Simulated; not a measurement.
# Angle-resolved view of monolayer CrClO, part 3 of 3

How far below the vacuum do the levels of monolayer CrClO lie, and where along the normal do they sit?

DFT, LDA+U, plane-wave PAW, default files, scalar-relativistic (the session's first sound run).

So far, ionisation potential, upper face (eV): step 3 (relaxation) 6.77; step 4 (bands by layer) 6.77.

### 6. With PBEsol

This step: DFT, PBEsol+U, plane-wave PAW, default files, scalar-relativistic.

System of this step: CrClO. The cell holds 6 atoms: 2 Cl, 2 Cr and 2 O. Its edges and angles: a = 3.131 Å, b = 3.801 Å, c = 20.067 Å, α = 90.0°, β = 90.0°, γ = 90.0°. It derives from CrClO. How the cell was made: sheets cut from a layered crystal; 1 sheet. Regions: L1, 1 atom (1 Cl); L2, 2 atoms (1 O and 1 Cr); L3, 2 atoms (1 Cr and 1 O); rest, 1 atom (1 Cl). Vacuum lies along c.

The run is repeated with PBEsol on the same cell, to see how much the levels hang on the functional.

input.yaml

```yaml
crystal:
  lattice:
    - [3.1314080217, 0.0, 0.0]
    - [0.0, 3.800888342, 0.0]
    - [0.0, 0.0, 20.0669588384]
  atoms:
    - { symbol: Cl, position: [0.5, 0.0, 0.6251099261] }
    - { symbol: Cr, position: [0.0, 0.0, 0.5416391608], spin: 3.0 }
    - { symbol: O, position: [0.0, 0.5, 0.5204936931] }
    - { symbol: O, position: [0.5, 0.0, 0.4795063069] }
    - { symbol: Cr, position: [0.5, 0.5, 0.4583608392], spin: 3.0 }
    - { symbol: Cl, position: [0.0, 0.5, 0.3748900739] }
magnetization:
  spin_polarized: true
kpoints:
  mp_grid: { grid: [8, 8, 1] }
scf:
  occupations: { method: fermi_dirac, width: 0.02 }
  n_extra_bands: 8
hamiltonian:
  xc: pbesol
  pseudopotentials: { kind: paw }
  hubbard: [{ species: Cr, l: d, u_eff: 3.7 }]
output:
  forces: true
  write_potential: true
  volumetric_format: []
  eigenstates:
    kpoints:
      - [0.5, 0.0, 0.0]
      - [0.46428571, 0.0, 0.0]
      - [0.42857143, 0.0, 0.0]
      - [0.39285714, 0.0, 0.0]
      - [0.35714286, 0.0, 0.0]
      - [0.32142857, 0.0, 0.0]
      # [... 40 more points ...]
      - [0.5, 0.1, 0.0]
      - [0.5, 0.05, 0.0]
    e_range: [-8.0, 6.0]
    unfold:
      supercell_matrix: [[1, 0, 0], [0, 1, 0], [0, 0, 1]]
      layers:
        axis: 3
        edges: [0.175557, 0.437935, 0.562065, 0.563045, 0.824442]
```

Started as:

```sh
$ dft run input.yaml --threads 4 --pin off --max-ram 12288MiB --backend cpu --events-out ev --progress --plain --runs-dir out
```

The job ended after 16 s (4 threads of Intel Xeon Platinum 8488C (Sapphire Rapids), shared host; peak memory 1 GiB).

This step gave:

```yaml
free_energy: -9941.6613 eV
fermi_energy: -0.5770 eV
absolute_magnetization: 6.458 μB
site_moments: -0.02560, 2.445, -0.04725, -0.04725, 2.445, -0.02560 μB
gap_on_the_k_mesh: 1.779 eV
ionisation_potential_upper_face: 6.638 eV
upper_vacuum_level_less_the_lowest_empty_level_kohn_sham_affinity: 4.880 eV
ionisation_potential_lower_face: 6.638 eV
gap_on_the_path: 1.758 eV
```

A(k,E), total, spin up over k along the path and E. Zero: valence-band maximum.

Ten even steps from '0' (0.0 eV⁻¹) to '9' (7.5 eV⁻¹), each cell a mean:
```
000000000000000000000000000000
000000000000000000000000000000
000000000000000000243443200000
000000000012235543200001243000
442223456555664453101245434544
343444322221000001343200001443
112221000000000000000000000000
000000000000000000000000000000
000000000000000000000000000000
000012222210000000000000000000
444443222222234455442344311343
234543344456764444545521134112
664232101123334443444348865675
001333468754445410000376668410
876556996897543477545300001678
443224324333000002444434468544
023254443333443344430000130000
000632100012200000048646300000
345443221111242234321478865433
243111222232236510024200024443
743210000012331045420000000037
001233433210003444420000000310
```
Columns: k along the path (Å⁻¹) from 0 to 3.66 (not evenly spaced); rows upwards: E (eV) from -6.82 to 5.11.

Peaks of A(k,E) at the labelled points: for each region the eleven nearest the zero at most, each over 6 % of that point's highest, and the highest may be left out; weight and spread sum the levels within three half widths or 0.3 eV, so near peaks share levels. Peaks of the spectral function, the first 40 of 132 rows:

```
point  weight on  E (eV)  A (1/eV)  weight near the peak  rms spread of levels (eV)
    X      total   -4.16     13.07                     2                          0
    X      total   -3.44     13.32                     2                          0
    X      total   -2.92      30.4                     8                      0.076
    X      total   -2.78     16.83                     8                      0.076
    X      total   -1.84     12.81                     2                          0
    X      total    -1.4     24.14                     4                      0.013
    X      total    -0.6     12.54                     2                          0
    X      total    1.96      12.8                     2                          0
    X      total    2.68     12.75                     2                          0
    X      total    3.52     12.98                     2                          0
    X      total     3.9     13.45                     2                          0
    X        top   -3.44     4.502                 0.689                          0
    X        top   -2.98     6.187                 1.446                      0.068
    X        top   -1.84      1.51                 0.223                          0
    X        top    -1.4      7.78                 1.276                      0.011
    X        top    -0.6     3.923                 0.628                          0
    X        top    1.96       0.9                 0.139                          0
    X        top    2.68     1.826                 0.288                          0
    X        top    3.52     1.109                 0.171                          0
    X        top     3.9     0.518                 0.069                          0
    X        top    4.24      1.67                 0.462                      0.064
    X        top    4.36     1.736                 0.462                      0.064
    X     middle   -4.16     12.55                 1.949                          0
    X     middle   -3.44     4.236                 0.609                          0
    X     middle    -2.9     20.98                  5.07                       0.07
    X     middle   -2.78     13.12                  5.07                       0.07
    X     middle   -1.84     9.685                 1.537                          0
    X     middle   -1.38     9.077                 1.428                      0.007
    X     middle    -0.6      4.67                 0.741                          0
    X     middle    1.96      10.9                 1.706                          0
    X     middle    2.68     8.981                 1.406                          0
    X     middle    3.52     10.65                 1.641                          0
    X     middle     3.9     12.33                  1.85                          0
    Γ      total   -2.68     8.224                     3                      0.118
    Γ      total   -2.36        18                     5                      0.068
    Γ      total   -1.96     11.85                     6                      0.176
    Γ      total   -1.88     10.69                     4                      0.097
    Γ      total   -1.76     8.564                     4                      0.097
    Γ      total   -1.28      17.9                     3                      0.015
    Γ      total   -0.48     6.588                     1                          0
```

From the valence-band maximum. The planar mean, electrostatic potential by z:

| z (Å) | planar mean, electrostatic potential (eV) |
| --- | --- |
| 0.0 | 6.64 |
| 0.5 | 6.64 |
| 1.0 | 6.64 |
| 1.5 | 6.64 |
| 2.0 | 6.64 |
| 2.5 | 6.64 |
| 3.0 | 6.64 |
| 3.5 | 6.64 |
| 4.0 | 6.64 |
| 4.5 | 6.64 |
| 5.0 | 6.63 |
| 5.5 | 6.61 |
| 6.0 | 6.44 |
| 6.5 | 5.51 |
| 7.0 | 0.664 |
| 7.5 | -3.65 |
| 8.0 | -1.43 |
| 8.5 | -0.883 |
| 9.0 | -6.63 |
| 9.5 | -10.6 |
| 10.0 | -8.23 |
| 10.5 | -10.4 |
| 11.0 | -7.49 |
| 11.5 | -1.63 |
| 12.0 | -0.885 |
| 12.5 | -3.76 |
| 13.0 | -0.215 |
| 13.5 | 5.21 |
| 14.0 | 6.39 |
| 14.5 | 6.59 |
| 15.0 | 6.63 |
| 15.5 | 6.64 |
| 16.0 | 6.64 |
| 16.5 | 6.64 |
| 17.0 | 6.64 |
| 17.5 | 6.64 |
| 18.0 | 6.64 |
| 18.5 | 6.64 |
| 19.0 | 6.64 |
| 19.5 | 6.64 |

Levels are drawn here with a half width of 0.05 eV, so heights of A(k,E) don't compare between steps with other widths.

Side by side:

```
                                                                quantity  this run  base run  difference
                                   ionisation potential, upper face (eV)    6.6379    6.7718      -0.134
upper vacuum level less the lowest empty level (Kohn–Sham affinity) (eV)    4.8799    5.1838      -0.304
                                                    gap on the path (eV)     1.758     1.588       0.170
                                                  gap on the k-mesh (eV)    1.7790    1.6106       0.168
```

One result that differs is the gap on the path, 1.76 eV against 1.59 eV.

The cell carries a net spin moment of 6.00 μB and an absolute one of 6.46 μB.

### 7. Constant-energy maps

This step: DFT, LDA+U, plane-wave PAW, default files, scalar-relativistic.

Analysers record intensity over the zone at fixed energy, so the same weights are taken on a square grid of wave vectors.

input.yaml, the sections that differ from step 6:

```yaml
hamiltonian:
  xc: lda
  pseudopotentials: { kind: paw }
  hubbard: [{ species: Cr, l: d, u_eff: 3.7 }]
output:
  forces: true
  write_potential: true
  volumetric_format: []
  eigenstates:
    kpoints:
      - [0.3914792, 0.2613803, 0.0]
      - [0.4523312, 0.2613803, 0.0]
      - [-0.4868167, 0.2613803, 0.0]
      - [-0.4259646, 0.2613803, 0.0]
      - [-0.3651125, 0.2613803, 0.0]
      - [-0.3042604, 0.2613803, 0.0]
      # [... 113 more points ...]
      - [-0.0608521, 0.0, 0.0]
      - [0.0, 0.0, 0.0]
    e_range: [-3.0, 1.5]
    unfold:
      supercell_matrix: [[1, 0, 0], [0, 1, 0], [0, 0, 1]]
      layers:
        axis: 3
        edges: [0.175557, 0.437935, 0.562065, 0.563045, 0.824442]
# crystal, magnetization, kpoints, scf: as in step 6
```

Wall time 23 s (4 threads); peak memory 1.6 GiB.

Numbers from this step:

```
free energy                                                         : -9844.1875 eV
Fermi energy                                                        : -0.7971 eV
absolute magnetization                                              : 6.427 μB
site moments                                                        : -0.02249, 2.443, -0.04252, -0.04252, 2.443, -0.02249 μB
gap on the k-mesh                                                   : 1.611 eV
ionisation potential, upper face                                    : 6.772 eV
upper vacuum level less the lowest empty level (Kohn–Sham affinity) : 5.161 eV
ionisation potential, lower face                                    : 6.772 eV
```

A(k, E = -0.30 eV), top over kx and ky. Zero: valence-band maximum; centre [0, 0, 0]; axes [1, 0, 0], [0, 1, 0].

Ten even steps from '0' (0.04 eV⁻¹) to '9' (1.06 eV⁻¹):
```
000000000000000000000
000000000000000000000
000000000000000000000
000000000000000000000
000000001000100000000
000000000000000000000
000000000000000000000
000000000000000000000
000000012343210000000
111111484222484111111
211224953222359422112
111111484222484111111
000000012343210000000
000000000000000000000
000000000000000000000
000000000000000000000
000000001000100000000
000000000000000000000
000000000000000000000
000000000000000000000
000000000000000000000
```
Columns: kx (Å⁻¹) from -1.22 to 1.22; rows upwards: ky (Å⁻¹) from -1.22 to 1.22.

A(k, E = -0.80 eV), top over kx and ky. Zero: valence-band maximum; centre [0, 0, 0]; axes [1, 0, 0], [0, 1, 0].

Ten even steps from '_' (0.21 eV⁻¹) to '@' (2.06 eV⁻¹):
```
::::--::..::..................::..::--::::
..::--::..::..................::..::--::..
--------::--::..__::--::__..::--::--------
------------::______::______::------------
------------::____..::..____::------------
::----::..::..::::::..::::::..::..::----::
..::::::......__..........__......::::::..
--====--::----====::..::====----::--====--
@@@@@@@@@@%%**++++------++++**%%@@@@@@@@@@
====--++--....::..______..::....--++--====
::::..--..____..__________..____..--..::::
====--++--....::..______..::....--++--====
@@@@@@@@@@%%**++++------++++**%%@@@@@@@@@@
--====--::----====::..::====----::--====--
..::::::......__..........__......::::::..
::----::..::..::::::..::::::..::..::----::
------------::____..::..____::------------
------------::______::______::------------
--------::--::..__::--::__..::--::--------
..::--::..::..................::..::--::..
::::--::..::..................::..::--::::
```
Columns: kx (Å⁻¹) from -1.22 to 1.22; rows upwards: ky (Å⁻¹) from -1.22 to 1.22.

Levels are drawn here with a half width of 0.1 eV, so heights of A(k,E) don't compare between steps with other widths.

In the map at -0.30 eV the intensity peaks 0.49 Å⁻¹ from the map's centre (the map runs past the first zone), and 6 % of the points pass 30 % of that peak; the grid step of 0.12 Å⁻¹ is coarse against sharp contours.

### 8. What came out

```
ionisation potential                                                          : 6.77 eV
electron affinity (Kohn–Sham)                                                 : 5.18 eV
Cr 3d centre of the filled part above −10 eV, from the plotted curve, layer 3 : -3.34 eV
```

**Reading.** The valence top of monolayer CrClO lies 6.77 eV below the vacuum and the lowest empty level 5.18 eV. The scalar-relativistic gap is 0.16 eV wider than in the crystal as given, the usual direction, since the bands that disperse along the stacking narrow in few sheets; relaxation of the sheet may add to it. At 21.2 eV the valence spectrum has its highest listed peaks within 10.8 eV at 0.9 eV (Cl 3p), 1.9 eV (Cl 3p), 2.8 eV (Cl 3p), 4.1 eV (mixed, Cl 3p leading) and 4.7 eV (mixed, O 2p leading). At 1486.7 eV the valence spectrum has its highest listed peaks within 13 eV at 0.9 eV (Cl 3p), 1.9 eV (Cl 3p), 2.8 eV (Cl 3p) and 4.0 eV (Cl 3p), and the deeper Cl 3s line at 14.5 eV is higher still. The shell named is the one with most of the intensity, cross sections included, not always the one with most states there. The Cl 3p share drops to 5 % at 40.8 eV: its radial node makes the dipole matrix element pass through a Cooper minimum near there. In the main run, from 1486.7 eV towards hard X-rays the Cl 3s share grows by 29 points, as its cross section falls more slowly with photon energy than those of the shells it gains on. With PBEsol, the ionisation potential moves from 6.77 to 6.64 eV. The state is magnetic, reached from one typed start. The structure comes from a computed Materials Project entry, not from a measurement. Where the k-mesh misses a band edge that the path finds, ionisation potential and affinity are moved to the path's edges (steps: bands and pbesol). The metal moments are parallel here, while many such compounds order antiferromagnetically, which changes gaps and band edges. The affinity uses the Kohn–Sham gap, which is too small, so the true affinity is lower and the true ionisation potential usually higher.

[Logs are printed without paths, hosts, clocks, repeated set-up lines and the standing remarks that a program may print on its own settings, such as how far it seeks lower states.]

[Hosts, paths, dates, database ids (printed as entryN), source tags and the programs' standing remarks are cut or masked in the printed files.]

[Maps of the electrostatic potential energy from the program leave out the sawtooth potential of an applied field or a dipole correction, so their vacuum need not be flat; work functions include it.]
